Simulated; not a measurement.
Computed results, one entry a study.

### Tc of LuAs (Fm-3m) from its phonons

It takes space group Fm-3m (No. 225, cubic). Conventional cell: a = 5.610 Å, b = 5.610 Å, c = 5.610 Å, α = 90.00°, β = 90.00°, γ = 90.00°. Lu has 6 As at 2.80 Å nearest. Nearest to As lie 6 Lu at 2.80 Å. Farther neighbours are not listed.

```
Lu As
1.0
     0.00000    2.80480    2.80480
     2.80480    0.00000    2.80480
     2.80480    2.80480    0.00000
Lu As
1 1
Direct
  0.50000 0.50000 0.50000
  0.00000 0.00000 0.00000
```

| Item | Value |
| --- | --- |
| method | DFT PBEsol, scalar-relativistic, plane waves, PAW |
| program | unnamed code |
| settings of one run | cutoff 420 eV, 12×12×12 k-mesh, Methfessel-Paxton occupations, smearing width 0.2 eV, 16×16×16 scattering mesh, 4×4×4 q-mesh |
| cost | 7 runs, 28 min in all on 4 threads of Arm Neoverse V1, shared host (the runs of this entry) |
| notes | The resistivity is not converged: the component that moves most changes by 23 % between the two finest meshes at 300 K. By the run’s own test λ is not converged in the fine mesh: it moves by 5 % between the two finest, and by up to 20 % in the other runs. The run’s transport test calls it not converged in the mesh; ρ(300 K) moves by 23 % in the component that moves most. μ* is a typed number, phonons are harmonic, and spin fluctuations are left out; with λ this near or under μ*(1 + 0.62 λ), the formulas give Tc only to its order of magnitude, or none. |
| meshes | q 4×4×4, k 12×12×12, scattering 16×16×16 |
| coupling constant λ | 0.118 |
| log mean phonon energy ħω_log | 18.1 meV |

In the last run (PBEsol, q 4×4×4, k 12×12×12, scattering 16×16×16), with λ = 0.12 and ħω_log = 18.1 meV, Tc at μ* = 0.13 is under 1 mK by the formulas. In that run Allen and Dynes's formula gives no transition above 0.05 K at μ* = 0.10 or more.

[Logs are printed without paths, hosts, clocks, repeated set-up lines and the standing remarks that a program may print on its own settings, such as how far it seeks lower states.]

[Hosts, paths, dates, database ids (printed as entryN), source tags and the programs' standing remarks are cut or masked in the printed files.]
